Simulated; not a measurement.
# BP (F-43m): Ca_B-H, q = 0

Aim: the structure, spin and electronic states of Ca_B-H in BP (F-43m) with charge 0. The model is a cell of 64 host atoms with 1 Ca put on a site of the host and 1 H added.

Program: an electronic-structure code. Level of theory: plane-wave PAW DFT, r2SCAN; relaxation and single points of a defect supercell. Results are calculated unless marked as measured.

## (1) The structure

The cell holds 65 atoms: 31 B, 32 P, 1 Ca and 1 H. Cell: a = 9.073 Å, b = 9.073 Å, c = 9.073 Å, α = 90.0°, β = 90.0°, γ = 90.0°. It derives from BP (space group F-43m). Nearest the centre at fractional (0.500, 0.500, 0.500): Ca57 at 0.00 Å, P8 at 1.96 Å, P46 at 1.96 Å, P31 at 1.96 Å, P53 at 1.96 Å, B27 at 3.21 Å, B19 at 3.21 Å, B12 at 3.21 Å.

Structure file:

```xyz
65
Lattice="9.0731 0.0000 0.0000 0.0000 0.0000 -9.0731 0.0000 9.0731 0.0000" Properties=species:S:1:pos:R:3 pbc="T T T"
B     0.0000    0.0000    0.0000
B     0.0000    2.2683   -2.2683
B     2.2683    2.2683    0.0000
B     2.2683    0.0000   -2.2683
P     1.1341    3.4024   -1.1341
P     1.1341    1.1341   -3.4024
P     3.4024    1.1341   -1.1341
P     3.4024    3.4024   -3.4024
B     0.0000    4.5365    0.0000
B     0.0000    6.8048   -2.2683
B     2.2683    6.8048    0.0000
B     2.2683    4.5365   -2.2683
P     1.1341    7.9389   -1.1341
P     1.1341    5.6707   -3.4024
P     3.4024    5.6707   -1.1341
P     3.4024    7.9389   -3.4024
B     0.0000    0.0000   -4.5365
B     0.0000    2.2683   -6.8048
B     2.2683    2.2683   -4.5365
B     2.2683    0.0000   -6.8048
P     1.1341    3.4024   -5.6707
P     1.1341    1.1341   -7.9389
P     3.4024    1.1341   -5.6707
P     3.4024    3.4024   -7.9389
B     0.0000    4.5365   -4.5365
B     0.0000    6.8048   -6.8048
B     2.2683    6.8048   -4.5365
B     2.2683    4.5365   -6.8048
P     1.1341    7.9389   -5.6707
P     1.1341    5.6707   -7.9389
P     3.4024    5.6707   -5.6707
P     3.4024    7.9389   -7.9389
B     4.5365    0.0000    0.0000
B     4.5365    2.2683   -2.2683
B     6.8048    2.2683    0.0000
B     6.8048    0.0000   -2.2683
P     5.6707    3.4024   -1.1341
P     5.6707    1.1341   -3.4024
P     7.9389    1.1341   -1.1341
P     7.9389    3.4024   -3.4024
B     4.5365    4.5365    0.0000
B     4.5365    6.8048   -2.2683
B     6.8048    6.8048    0.0000
B     6.8048    4.5365   -2.2683
P     5.6707    7.9389   -1.1341
P     5.6707    5.6707   -3.4024
P     7.9389    5.6707   -1.1341
P     7.9389    7.9389   -3.4024
B     4.5365    0.0000   -4.5365
B     4.5365    2.2683   -6.8048
B     6.8048    2.2683   -4.5365
B     6.8048    0.0000   -6.8048
P     5.6707    3.4024   -5.6707
P     5.6707    1.1341   -7.9389
P     7.9389    1.1341   -5.6707
P     7.9389    3.4024   -7.9389
Ca    4.5365    4.5365   -4.5365
B     4.5365    6.8048   -6.8048
B     6.8048    6.8048   -4.5365
B     6.8048    4.5365   -6.8048
P     5.6707    7.9389   -5.6707
P     5.6707    5.6707   -7.9389
P     7.9389    5.6707   -5.6707
P     7.9389    7.9389   -7.9389
H     2.5738    2.5738   -2.5738
```

Known beforehand: the electronic dielectric constant, 9.31, and the static one, 9.42, computed on the host (DFPT, PBEsol, on the r2SCAN cell), and a cell off the functional's own equilibrium shifts the ionic part.

The cell's shortest repeat is 9.1 Å.

## (2) Relaxation, r2SCAN

Each atom starts 0.05 Å or so off its site in a random direction: a symmetric start keeps its symmetry, and would miss off-centre moves and Jahn–Teller distortions. Forces are taken at the zone centre alone.

q0.relax_smeared/input.yaml

```yaml
crystal:
  lattice:
    - [4.53654177, 0.0, 0.0]
    - [0.0, 0.0, -4.53654177]
    - [0.0, 4.53654177, 0.0]
  atoms:
    - { symbol: B, position: [0.0, 0.0, 0.0] }
    - { symbol: B, position: [0.0, 0.5, 0.5] }
    - { symbol: B, position: [0.5, 0.0, 0.5] }
    - { symbol: B, position: [0.5, 0.5, 0.0] }
    - { symbol: P, position: [0.25, 0.25, 0.75] }
    - { symbol: P, position: [0.25, 0.75, 0.25] }
    - { symbol: P, position: [0.75, 0.25, 0.25] }
    - { symbol: P, position: [0.75, 0.75, 0.75] }
  supercell: [2, 2, 2]
  defects:
    - { substitution: { at: 56, symbol: Ca } }
    - { interstitial: { symbol: H, position: [0.283675, 0.283675, 0.283675] } }
basis:
  ecutwfc: 500
  xc_grid: 2
hamiltonian:
  xc: r2scan
kpoints:
  mp_grid: { grid: [1, 1, 1] }
scf:
  occupations: { method: fermi_dirac, width: 0.01 }
  max_iter: 100
output:
  forces: true
  charged_corrections:
    epsilon: 9.31
    static_epsilon: 9.42
    defect_position: [0.5, 0.5, 0.5]
relax:
  f_tol: 0.01
  max_steps: 80
  random_displacement: { amplitude: 0.05, seed: 9240 }
checkpoint:
  write: "../q0.relax_smeared.run"
  compress: false
  write_wavefunctions: true
  write_every: 100000
```

The run is started by

```sh
$ dft run input.yaml --threads 4 --pin off --max-ram 9420MiB --backend cpu --events-out ev --progress --plain --runs-dir out
```

Numbers of over 12 decimals in the logs are rounded to 6 here.

The log of the run:

```text
[... repeated set-up lines and file paths are left out, and long positions are rounded to six places ...]
Engine: dft, aarch64-unknown-linux-gnu
Pseudopotentials: kind: paw
Pseudopotential: B, paw, valence charge 3, recommended cutoff 500 eV (meta_gga), B.paw
Pseudopotential: P, paw, valence charge 5, recommended cutoff 500 eV (meta_gga), P.paw
Pseudopotential: Ca, paw, valence charge 10, recommended cutoff 500 eV (meta_gga), Ca.paw
Pseudopotential: H, paw, valence charge 1, recommended cutoff 500 eV (meta_gga), H.paw
Functional definition: r2SCAN
  parameter k0 = 0.174
  parameter k1 = 0.065
  parameter a1 = 4.9479
  exchange = r2scan_x(k0 = k0, k1 = k1, a1 = a1)
  correlation = r2scan_c
Crystal: 65 atoms, lattice volume = 746.904 Å³
Basis set: ecut = 500 eV, 18949 PW (Γ), exchange–correlation on 144×144×144 points (8 copies of the dense FFT grid, shifted against one another)
Bands: 197, of which v1, the nominal top of the filled ones, is band 132 counted from 1 (131 counted from 0)
Symmetry: 1 space group operations
k-points: 1
Non-local potential: B, projectors of the file, l = 0: 2, l = 1: 2, l = 2: 1
Non-local potential: P, projectors of the file, l = 0: 2, l = 1: 2, l = 2: 2
Non-local potential: Ca, projectors of the file, l = 0: 3, l = 1: 2, l = 2: 2
Non-local potential: H, projectors of the file, l = 0: 2, l = 1: 1
PAW form: soft (Blöchl's): semilocal exchange-correlation on the pseudo side does not see the compensation charge
PAW frozen core: B, regenerated for the run's functional (the file was generated under x = pbe(κ = 0.804, μ = 0.219515), c = pbe(β = 0.066725))
PAW frozen core: P, regenerated for the run's functional (the file was generated under x = pbe(κ = 0.804, μ = 0.219515), c = pbe(β = 0.066725))
PAW frozen core: Ca, regenerated for the run's functional (the file was generated under x = pbe(κ = 0.804, μ = 0.219515), c = pbe(β = 0.066725))
PAW one-centre angular grid: B, 302 points (default); XC on 160 Gauss nodes
PAW one-centre angular grid: P, 302 points (default); XC on 160 Gauss nodes
PAW one-centre angular grid: Ca, 302 points (default); XC on 160 Gauss nodes
PAW one-centre angular grid: H, 302 points (default); XC on 160 Gauss nodes
Initial density: superposition of atomic densities (neutral atoms: chi_scale 0, normalization atom), corrected by the library's trained network
Initial wavefunctions: pseudopotential atomic-orbital guess
Functional: x = r2scan, c = r2scan; τ floored in thin density (d = 2e-4 eV/Å³)
SCF iter   1: F=—  HF=-30986.486839 eV  |F-HF|=—  |Δ(HF+E_count)|=         —  Δρ=9.20e-3  dr2=1.50e0  dr2_τ=4.54e0  ethr=1.77e-3  ⟨swp⟩=8.0  Hψ=1014  notcnv=0  defer=30
preconditioner: auto → Resta (q_TF=auto, 2.294 Å⁻¹)  ε∞=4.6  [insulator: Δε(μ)=0.941 eV  Ē_g=11.579 eV  σ=0.010 eV  W_gap=1.00  n_scr=146 (ndim 8)  ℏωp=22.0 eV  f_vac=0.000  D(μ)=0.00/eV (n_scr^D=0)  ε∞_Penn≈4.6]
SCF iter   2: F=—  HF=-30987.743324 eV  |F-HF|=—  |Δ(HF+E_count)|=    1.26e0  Δρ=5.19e-3  dr2=1.44e-1  dr2_τ=1.77e-2  ethr=5.68e-4  ⟨swp⟩=3.0  Hψ=375  notcnv=0  defer=57
SCF iter   3: F=—  HF=-30987.748632 eV  |F-HF|=—  |Δ(HF+E_count)|=   5.31e-3  Δρ=2.84e-3  dr2=3.96e-2  dr2_τ=1.79e-3  ethr=5.47e-5  ⟨swp⟩=3.0  Hψ=282  notcnv=0  defer=57
SCF iter   4: F=—  HF=-30987.753816 eV  |F-HF|=—  |Δ(HF+E_count)|=   5.18e-3  Δρ=3.15e-4  dr2=7.88e-4  dr2_τ=1.22e-4  ethr=1.50e-5  ⟨swp⟩=4.0  Hψ=287  notcnv=0  defer=57
SCF iter   5: F=—  HF=-30987.754578 eV  |F-HF|=—  |Δ(HF+E_count)|=   7.62e-4  Δρ=8.80e-5  dr2=5.57e-5  dr2_τ=3.59e-6  ethr=2.99e-7  ⟨swp⟩=2.0  Hψ=329  notcnv=0  defer=57
SCF iter   6: F=—  HF=-30987.754606 eV  |F-HF|=—  |Δ(HF+E_count)|=   2.81e-5  Δρ=1.86e-5  dr2=3.59e-6  dr2_τ=3.11e-7  ethr=2.11e-8  ⟨swp⟩=2.0  Hψ=271  notcnv=0  defer=57
SCF iter   7: F=-30987.754607 eV  HF=-30987.754607 eV  |F-HF|=1.08e-7  |Δ(HF+E_count)|=   5.12e-7  Δρ=4.50e-6  dr2=2.51e-7  dr2_τ=1.19e-8  ethr=9.47e-10  ⟨swp⟩=5.0  Hψ=543  notcnv=0
SCF 1 converged in 7 iterations: F = -30987.754607 eV  dr2 = 2.51e-7
  greatest PAW one-centre occupation: 0.995 electrons in one spin orbital (limit 2), on the Ca atom at site 56 (counted from 0), in its partial waves of l = 0
relax step   1: F+E_penalty+E_count = -30987.75460673 eV  Δ(F+E_penalty+E_count) = +0.000e0 eV  max|allowed force component| = 9.236e0 eV/Å  Δτ_max = 0.0000 Å  (7 SCF iters, dr2 threshold 2.50e-6 eV, accepted)
[... the SCF cycles and remarks between the steps are left out from here to the last step ...]
relax step   2: F+E_penalty+E_count = -30995.89318444 eV  Δ(F+E_penalty+E_count) = -8.139e0 eV  max|allowed force component| = 4.608e0 eV/Å  Δτ_max = 0.1986 Å  (6 SCF iters, dr2 threshold 1.00e-4 eV, accepted)
relax step   3: F+E_penalty+E_count = -31000.21685579 eV  Δ(F+E_penalty+E_count) = -4.324e0 eV  max|allowed force component| = 1.848e0 eV/Å  Δτ_max = 0.1947 Å  (6 SCF iters, dr2 threshold 1.00e-4 eV, accepted)
relax step   4: F+E_penalty+E_count = -31001.52499584 eV  Δ(F+E_penalty+E_count) = -1.308e0 eV  max|allowed force component| = 1.111e0 eV/Å  Δτ_max = 0.1979 Å  (5 SCF iters, dr2 threshold 1.00e-4 eV, accepted)
relax step   5: F+E_penalty+E_count = -31001.89445719 eV  Δ(F+E_penalty+E_count) = -3.695e-1 eV  max|allowed force component| = 1.956e0 eV/Å  Δτ_max = 0.2000 Å  (5 SCF iters, dr2 threshold 1.00e-4 eV, accepted)
relax step   6: F+E_penalty+E_count = -31002.16873444 eV  Δ(F+E_penalty+E_count) = -2.743e-1 eV  max|allowed force component| = 7.444e-1 eV/Å  Δτ_max = 0.2000 Å  (5 SCF iters, dr2 threshold 1.00e-4 eV, accepted)
relax step   7: F+E_penalty+E_count = -31002.30643820 eV  Δ(F+E_penalty+E_count) = -1.377e-1 eV  max|allowed force component| = 3.479e-1 eV/Å  Δτ_max = 0.2000 Å  (5 SCF iters, dr2 threshold 8.02e-5 eV, accepted)
relax step   8: F+E_penalty+E_count = -31002.34320676 eV  Δ(F+E_penalty+E_count) = -3.677e-2 eV  max|allowed force component| = 3.010e-1 eV/Å  Δτ_max = 0.1951 Å  (5 SCF iters, dr2 threshold 1.75e-5 eV, accepted)
relax step   9: F+E_penalty+E_count = -31002.35745245 eV  Δ(F+E_penalty+E_count) = -1.425e-2 eV  max|allowed force component| = 3.819e-1 eV/Å  Δτ_max = 0.0623 Å  (5 SCF iters, dr2 threshold 1.98e-5 eV, accepted)
relax step  10: F+E_penalty+E_count = -31002.37360111 eV  Δ(F+E_penalty+E_count) = -1.615e-2 eV  max|allowed force component| = 1.134e-1 eV/Å  Δτ_max = 0.0448 Å  (4 SCF iters, dr2 threshold 1.00e-4 eV, accepted)
relax step  11: F+E_penalty+E_count = -31002.37638093 eV  Δ(F+E_penalty+E_count) = -2.780e-3 eV  max|allowed force component| = 5.140e-2 eV/Å  Δτ_max = 0.0375 Å  (5 SCF iters, dr2 threshold 1.13e-6 eV, accepted)
relax step  12: F+E_penalty+E_count = -31002.37697014 eV  Δ(F+E_penalty+E_count) = -5.892e-4 eV  max|allowed force component| = 1.713e-2 eV/Å  Δτ_max = 0.0150 Å  (5 SCF iters, dr2 threshold 2.33e-7 eV, accepted)
SCF iter   1: F=—  HF=-31002.374333 eV  |F-HF|=—  |Δ(HF+E_count)|=         —  Δρ=3.28e-4  dr2=1.03e-3  dr2_τ=6.32e-3  ethr=3.49e-6  ⟨swp⟩=6.0  Hψ=565  notcnv=0  defer=56
SCF iter   2: F=—  HF=-31002.376550 eV  |F-HF|=—  |Δ(HF+E_count)|=   2.22e-3  Δρ=1.72e-4  dr2=2.23e-4  dr2_τ=1.26e-5  ethr=3.88e-7  ⟨swp⟩=2.0  Hψ=368  notcnv=0  defer=56
SCF iter   3: F=—  HF=-31002.376506 eV  |F-HF|=—  |Δ(HF+E_count)|=   4.41e-5  Δρ=3.89e-5  dr2=6.36e-6  dr2_τ=1.21e-6  ethr=8.44e-8  ⟨swp⟩=3.0  Hψ=274  notcnv=0  defer=56
SCF iter   4: F=—  HF=-31002.377074 eV  |F-HF|=—  |Δ(HF+E_count)|=   5.68e-4  Δρ=8.97e-6  dr2=7.88e-7  dr2_τ=8.25e-8  ethr=2.41e-9  ⟨swp⟩=3.0  Hψ=278  notcnv=0  defer=56
SCF iter   5: F=-31002.377074 eV  HF=-31002.377074 eV  |F-HF|=3.43e-9  |Δ(HF+E_count)|=   5.81e-8  Δρ=2.11e-6  dr2=3.05e-8  dr2_τ=2.16e-9  ethr=3.79e-11  ⟨swp⟩=6.0  Hψ=604  notcnv=0
SCF 13 converged in 5 iterations: F = -31002.377074 eV  dr2 = 3.05e-8
relax step  13: F+E_penalty+E_count = -31002.37707366 eV  Δ(F+E_penalty+E_count) = -1.035e-4 eV  max|allowed force component| = 3.492e-3 eV/Å  Δτ_max = 0.0110 Å  (5 SCF iters, accepted)
NSCF: frozen V_eff on 1 k-points
the band table was solved once a step of the walk had ended and its energy, with any forces and stress, was formed, with the checks that follow a solve (1012 applications of the Hamiltonian). They found nothing against the state; [...]
iter 1 solved again at ethr=1.15e-11 eV; its pass at ethr=3.10e-3 eV (dr2=3.04e-8 eV) is discarded
SCF iter   1: F=—  HF=-31002.377074 eV  |F-HF|=—  |Δ(HF+E_count)|=         —  Δρ=2.11e-6  dr2=3.05e-8  dr2_τ=2.16e-9  ethr=1.15e-11  ⟨swp⟩=1.0  Hψ=549  notcnv=0
SCF iter   2: F=-31002.377074 eV  HF=-31002.377074 eV  |F-HF|=5.13e-9  |Δ(HF+E_count)|=   7.09e-9  Δρ=1.27e-6  dr2=8.51e-9  dr2_τ=7.32e-10  ethr=1.15e-11  ⟨swp⟩=4.0  Hψ=467  notcnv=0
SCF 14 converged in 2 iterations: F = -31002.377074 eV  dr2 = 8.51e-9
NSCF: frozen V_eff on 1 k-points
the band table was solved once a step of the walk had ended and its energy, with any forces and stress, was formed, with the checks that follow a solve (724 applications of the Hamiltonian). They found nothing against the state; [...]
SCF converged after 2 iterations
Free energy (F): -31002.377074 eV
Harris-Foulkes:  -31002.377074 eV  (|F-HF|=5.13e-9)
Internal energy: -31002.377074 eV  (E = F + TS)
E sigma→0 (E₀):  -31002.377074 eV
Fermi energy:    10.366919 eV
--- Per-component energies (eV) ---
  E_band       = 563.201141
  E_kinetic    = 4195.486920
  E_local      = -2857.629672  (includes V_loc(G=0)·N_el)
  E_nonlocal   = 1470.333398
  E_hartree    = 818.186145
  E_xc         = -3046.206619
  E_vxc        = -3649.517933  (∫ρ·V_xc dr)
  E_paw        = -21773.458946  (= ΣΔE_a)
  E_vpaw       = -401.138815  (= ΣTr[D̂ρ^β])
  E_aug_tail   = -0.000523  (compensation charges beyond the density's cutoff)
  E_vtau       = 169.295171  (kinetic-family band-sum trace: ∫τ·v_τ [+ j·A + Jᵃ·Aᵃ] dr)
  E_ewald      = -9805.388458
  E_core_change = -3.699318  (= ΣΔE_core)
  E_smearing   = -0.000000  (= −TS)
  E_closure    = 0.000000  (closes the sum)
  Σ components = -31002.377074   (vs F -31002.377074, Δ=0.00e0)
--- Forces (eV/Å), atoms counted from 1 ---
  atom   1  B      0.00025371    -0.00053150     0.00057948
  atom   2  B     -0.00030111    -0.00035493    -0.00196143
  [... 5 atoms left out ...]
  atom   8  P      0.00115186    -0.00080683    -0.00012654
  [... 3 atoms left out ...]
  atom  12  B     -0.00050886     0.00025265    -0.00034087
  [... 6 atoms left out ...]
  atom  19  B      0.00013259     0.00101486    -0.00023610
  [... 7 atoms left out ...]
  atom  27  B     -0.00014609     0.00004698    -0.00027881
  [... 3 atoms left out ...]
  atom  31  P     -0.00275919     0.00134912    -0.00181847
  [... 10 atoms left out ...]
  atom  42  B      0.00059120     0.00072106     0.00059116
  [... 1 atom left out ...]
  atom  44  B      0.00038787    -0.00028738    -0.00001163
  [... 1 atom left out ...]
  atom  46  P      0.00086783     0.00140592    -0.00130819
  [... 6 atoms left out ...]
  atom  53  P      0.00349505    -0.00219481    -0.00307852
  [... 3 atoms left out ...]
  atom  57  Ca    -0.00028483    -0.00075692     0.00282288
  [... 8 atoms left out ...]
  max |Σ_I F_I| component: 1.52e-3 eV/Å
--- Band table (eV) ---
  k-point 0: bands = ["-31.7327", "-12.3664", "-12.0456", "-12.0404", [... 189 left out ...] "16.3240", "16.3801", "16.5434", "16.5793"]
--- Relaxed structure (13 steps of the walk, 13 accepted, 0 SCFs on fresh bases) ---
  F+E_penalty+E_count = -31002.37707366 eV   max|allowed force component| = 3.492e-3 eV/Å
  atoms:
    - { symbol: B, position: [0.000238, 0.002670, 0.000813] }
    - { symbol: B, position: [-0.002144, 0.252881, 0.250855] }
    [... 5 atoms left out ...]
    - { symbol: P, position: [0.322380, 0.333363, 0.322927] }
    [... 3 atoms left out ...]
    - { symbol: B, position: [0.244234, 0.247524, 0.504435] }
    [... 6 atoms left out ...]
    - { symbol: B, position: [0.243505, 0.511108, 0.244083] }
    [... 7 atoms left out ...]
    - { symbol: B, position: [0.246947, 0.505549, 0.754412] }
    [... 3 atoms left out ...]
    - { symbol: P, position: [0.365504, 0.636978, 0.634966] }
    [... 10 atoms left out ...]
    - { symbol: B, position: [0.499375, 0.247353, 0.757158] }
    [... 1 atom left out ...]
    - { symbol: B, position: [0.756546, 0.247381, 0.499899] }
    [... 1 atom left out ...]
    - { symbol: P, position: [0.680779, 0.329602, 0.681310] }
    [... 6 atoms left out ...]
    - { symbol: P, position: [0.634196, 0.636553, 0.366226] }
    [... 3 atoms left out ...]
    - { symbol: Ca, position: [0.502332, 0.425737, 0.503730] }
    [... 8 atoms left out ...]
```

It took 71 s on 4 threads of Arm Neoverse V2, shared host; peak memory 1.1 GiB; 4.5 min of CPU time.

The steps of the relaxation:

```
step  energy less that of the first step (eV)  largest force component (eV/Å)
   1                                   0.0000                          9.2364
   2                                  -8.1386                          4.6085
   3                                 -12.4622                          1.8476
   4                                 -13.7704                          1.1105
   5                                 -14.1398                          1.9561
   6                                 -14.4141                          0.7444
   7                                 -14.5518                          0.3479
   8                                 -14.5886                          0.3010
   9                                 -14.6028                          0.3819
  10                                 -14.6190                          0.1134
  11                                 -14.6218                          0.0514
  12                                 -14.6224                          0.0171
  13                                 -14.6225                          0.0035
```

The atoms that moved most (Å, from the sites as typed, ahead of the random displacement, the mean shift of all atoms taken out):

```
atom      dx      dy      dz  length
 P46   0.510   0.510   0.408   0.829
  P8  -0.473  -0.474   0.374   0.767
 H65  -0.419  -0.418   0.392   0.710
Ca57   0.026   0.033   0.670   0.671
 P31  -0.082   0.089  -0.112   0.165
 P53   0.088  -0.081  -0.109   0.161
 B59   0.066   0.066  -0.093   0.132
 B19  -0.055  -0.055  -0.104   0.130
```

The largest force component ends at 0.0035 eV/Å, within the tolerance of 0.01 eV/Å. The energy fell by 14.62 eV, counted from the randomly displaced start.

The atoms nearest to the centre after the run:

```
atom  distance (Å)
Ca57         0.675
 P53         2.119
 P31         2.129
  P8         2.732
 P46         2.790
 B50         3.246
 B51         3.249
 B60         3.251
 B28         3.251
 B27         3.256
 B34         3.257
 B58         3.257
 B12         3.261
 B44         3.267
 B42         3.271
 B19         3.289
```

Neighbours of the added atoms: H65: P8 1.38, P5 2.00, P7 2.00 Å.

(Part 1 of 2 ends here.)

[Logs are printed without paths, hosts, clocks, repeated set-up lines and the standing remarks that a program may print on its own settings, such as how far it seeks lower states.]

[Hosts, paths, dates, database ids (printed as entryN), source tags and the programs' standing remarks are cut or masked in the printed files.]

[A defect's name tells the site on which it was built; relaxed atoms can leave that site.]

[For some hosts the program warned that the k-mesh of the response run may be too coarse for force constants and the static dielectric constant; such warnings are not shown here.]
